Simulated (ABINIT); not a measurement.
# Beyond one shot: SrGaSiH (P3m1), part 3 of 3

Wanted: G0W0 and self-consistent gaps of SrGaSiH (P3m1), with the cost of the cycles.

ABINIT 10.8.3; LDA and many-body steps on it, plane waves. Known limits of the many-body steps: not at the basis limit; mesh may overstate the screening; no spin-orbit coupling; coarse k mesh.

So far. Step 8 (evGW0, cycle 4): Against the cycle before, the gap moves by −0.002 eV. Step 11 (evGW, cycle 1): Against G0W0 in ABINIT (3×3×2 mesh, 68 bands, screening to 106.1 eV, Godby-Needs plasmon pole), the gap moves by +0.132 eV.

### Step 13. Screening, 3×3×2 mesh, 68 bands, screening to 106.1 eV

This step: RPA screening on LDA from quasiparticle energies, plane waves, norm-conserving pseudopotentials.

run.abi reads:

```
acell 3*1.0 Angstrom
rprim 
  4.188100000006 -0.000000000001 0.000000000000
  -2.094050000002 3.627000993595 0.000000000000
  0.000000000000 0.000000000000 5.002500000000
ntypat 4
znucl 38 31 14 1
natom 4
typat 1 2 3 4
xred 
  0.000000000000 0.000000000000 0.000000000000
  0.666666666667 0.333333333333 0.549400000000
  0.333333333333 0.666666666667 0.444400000000
  0.666666666667 0.333333333333 0.903100000000
pp_dirpath "pseudos"
pseudos "Sr.upf, Ga.upf, Si.upf, H.upf"
ecut 45
ngkpt 3 3 2
nshiftk 1
shiftk 0 0 0
kptopt 1
chksymbreak 0
istwfk *1
occopt 1
irdwfk 1
optdriver 3
nband 68
ecuteps 3.9
inclvkb 2
awtr 1
symchi 1
irdqps 1
gwcalctyp 10
nqptdm 5
qptdm 
  0.3333333333 0.0000000000 0.0000000000
  0.3333333333 0.3333333333 0.0000000000
  0.0000000000 0.0000000000 0.5000000000
  0.3333333333 0.0000000000 0.5000000000
  0.3333333333 0.3333333333 0.5000000000
indata_prefix "in"
outdata_prefix "out"
tmpdata_prefix "tmp"
```

mrgscr.stdin reads:

```
2
merged
q0_SCR
out_SCR
1
```

Launch:

```sh
$ OMP_NUM_THREADS=1 mpirun -n 8 abinit run.abi > log; mrgscr < mrgscr.stdin
```

Numbers of over 12 decimals in the logs are rounded to 6 here.

What it wrote:

```text
.Version 10.8.3 of ABINIT. v10.8.2 released Aug 2026.

 Symmetries : space group P3 m 1 (#156); Bravais hP (primitive hexag.)
[... echo of the input left out ...]
== DATASET  1 ==================================================================
-   mpi_nproc: 8, omp_nthreads: 1 (-1 if OMP is not activated)

--- !DatasetInfo
iteration_state: {dtset: 1, }
dimensions: {natom: 4, nkpt: 6, mband: 68, nsppol: 1, nspinor: 1, nspden: 1, mpw: 7415, }
cutoff_energies: {ecut:  45.0, pawecutdg:  -1.0, }
[...]
q-point number  1        q = ( 0.333333, 0.000000, 0.000000) [r.l.u.]
--------------------------------------------------------------------------------
[... chi0 elements left out ...]
  Average fulfillment of the sum rule on Im[epsilon] for q-point    2 :     46.49  [%]

--------------------------------------------------------------------------------
  q-point number  2        q = ( 0.333333, 0.333333, 0.000000) [r.l.u.]
--------------------------------------------------------------------------------
[... chi0 elements left out ...]
  Average fulfillment of the sum rule on Im[epsilon] for q-point    3 :     43.80  [%]

 [... 3 further q-points ...]
```

The job ended after 6.2 s (8 MPI ranks of Arm Neoverse V2, shared host; peak memory 1.2 GiB).

This step gave:

- plasma frequency: 25.56 eV
- plane waves in the screening matrix: 201

This screening reads the quasiparticle levels of the cycle before.

### Step 14. evGW, cycle 2

This step: evGW on LDA, plane waves, norm-conserving pseudopotentials.

Edit run.abi of step 13 so:

```diff
@@ -25,12 +25,10 @@
 irdwfk 1
-optdriver 3
+optdriver 4
 nband 68
-ecuteps 3.9
-inclvkb 2
-awtr 1
-symchi 1
-irdqps 1
 gwcalctyp 10
-nqptdm 5
-qptdm 
+ecutsigx 45
+symsigma 1
+nkptgw 6
+kptgw 
+  0.0000000000 0.0000000000 0.0000000000
   0.3333333333 0.0000000000 0.0000000000
@@ -40,2 +38,13 @@
   0.3333333333 0.3333333333 0.5000000000
+bdgw 
+  14 23
+  14 23
+  14 23
+  14 23
+  14 23
+  14 23
+ecuteps 3.9
+irdscr 1
+ppmodel 1
+irdqps 1
 indata_prefix "in"
```

Launch:

```sh
$ OMP_NUM_THREADS=1 mpirun -n 8 abinit run.abi > log
```

What it wrote:

```text
.Version 10.8.3 of ABINIT. v10.8.2 released Aug 2026.

 Symmetries : space group P3 m 1 (#156); Bravais hP (primitive hexag.)
[... echo of the input left out ...]
== DATASET  1 ==================================================================
-   mpi_nproc: 8, omp_nthreads: 1 (-1 if OMP is not activated)

--- !DatasetInfo
iteration_state: {dtset: 1, }
dimensions: {natom: 4, nkpt: 6, mband: 68, nsppol: 1, nspinor: 1, nspden: 1, mpw: 7415, }
cutoff_energies: {ecut:  45.0, pawecutdg:  -1.0, }
[...]
.  kptgw no:  4; Maximum DeltaE = (  -0.000   0.000) for band index:  1
.  kptgw no:  5; Maximum DeltaE = (   0.000  -0.000) for band index:  1
.  kptgw no:  6; Maximum DeltaE = (   0.000   0.000) for band index:  1

== END DATASET(S) ==============================================================
================================================================================

 -outvars: echo values of variables after computation  --------
           etotal      0.0000000000E+00
            nband          68
             nkpt           6
          spgroup         156
 [... the other variables as echoed above ...]

 Calculation completed.
```

The job ended after 15 s (8 MPI ranks; peak memory 2.1 GiB; 2 min of CPU time).

This step gave:

```yaml
quasiparticle_gap_on_the_mesh: 1.428 eV
gap_of_the_density_functional_on_the_mesh: 0.6675 eV
k_of_the_valence_top: 0, 0, 0.5
k_of_the_conduction_bottom: 0.3333, 0.3333, 0
least_direct_quasiparticle_gap_on_the_computed_points: 1.874 eV
```

Against the cycle before, the gap moves by +0.001 eV.

### Step 15. Side by side

Times are wall times on 8 MPI ranks of Arm Neoverse V2, shared host, good to a factor of about two. A run's time includes the screening step that it read.

| run | mesh | bands | screening cutoff (eV) | DFT gap (eV) | gap on the mesh (eV) | direct (eV) | ε∞ used | time |
| --- | --- | --- | --- | --- | --- | --- | --- | --- |
| G0W0 | 3×3×2 | 68 | 106.1 | 0.667 | 1.295 | 1.729 | 41.36 | 14 s |
| evGW0, cycle 1 | 3×3×2 | 68 | 106.1 | 0.667 | 1.461 | 1.972 | 41.36 | 24 s |
| evGW0, cycle 2 | 3×3×2 | 68 | 106.1 | 0.667 | 1.355 | 1.785 | 41.36 | 24 s |
| evGW0, cycle 3 | 3×3×2 | 68 | 106.1 | 0.667 | 1.369 | 1.817 | 41.36 | 24 s |
| evGW0, cycle 4 | 3×3×2 | 68 | 106.1 | 0.667 | 1.367 | 1.812 | 41.36 | 24 s |
| evGW, cycle 1 | 3×3×2 | 68 | 106.1 | 0.667 | 1.427 | 1.876 | 29.66 | 27 s |
| evGW, cycle 2 | 3×3×2 | 68 | 106.1 | 0.667 | 1.428 | 1.874 | 28.88 | 28 s |

### Step 16. Outcome

* G0W0: 1.295 eV
* evGW0, cycle 1: 1.461 eV
* evGW0, cycle 2: 1.355 eV
* evGW0, cycle 3: 1.369 eV
* evGW0, cycle 4: 1.367 eV
* evGW, cycle 1: 1.427 eV
* evGW, cycle 2: 1.428 eV
* known limits: not at the basis limit; mesh may overstate the screening; no spin-orbit coupling; coarse k mesh

**Reading.** Only the bands that the input lists are updated; the others, empty or deep, keep the functional's energies or take a rigid shift. The evGW loop starts from the last levels of evGW0, so its cycles and time come on top of those. evGW0 ends at 1.37 eV, +0.07 eV from G0W0, after 4 cycles that took 59 s beside the first screening; the last moved the gap by 0.002 eV. evGW ends at 1.43 eV, +0.13 eV from G0W0, after 2 cycles that took 54 s beside the first screening; the last moved the gap by 0.001 eV. The first cycle of evGW0 takes the full correction, without the factor Z, so it overshoots the one-shot value. Bands and cutoff are finite, so the gap is not at the basis limit. The miss can reach some tenths of an eV and take either sign; the mesh is an error of its own. A denser mesh or path gives a starting gap of 0.32 eV: the GW mesh misses a band edge, so its gaps are not the fundamental one. The 3×3×2 mesh is coarse for this cell, which bears on the long-range parts of exchange and screening. The RPA ε∞ on this mesh reaches over 25; with a narrow direct gap a coarse mesh can overstate it, and the correction is then too small. In the updated screening the q = 0 part is built from Kohn-Sham bands under a rigid shift, the other q from the quasiparticle levels. The many-body steps are scalar-relativistic: spin-orbit coupling is not in them.

[Paths, hosts, dates, memory and timing lines, banners, echoed tables and standing remarks are left out of the program output.]

[Logs are printed without paths, hosts, clocks, repeated set-up lines and the standing remarks that a program may print on its own settings, such as how far it seeks lower states.]

[Runs of the session that timed out or met a known fault of the program may be left out.]

[Hosts, paths, dates, database ids (printed as entryN), source tags and the programs' standing remarks are cut or masked in the printed files.]

[G0W0 gaps are taken among the corrected bands and points alone; a level outside them can change the order at an edge.]

[Where the unnamed code stands beside ABINIT at settings called matched, ABINIT's density can come from a denser mesh and the files from another edition; pairs whose starting gaps differed by over 0.03 eV were left out, so agreement reads better than it is.]
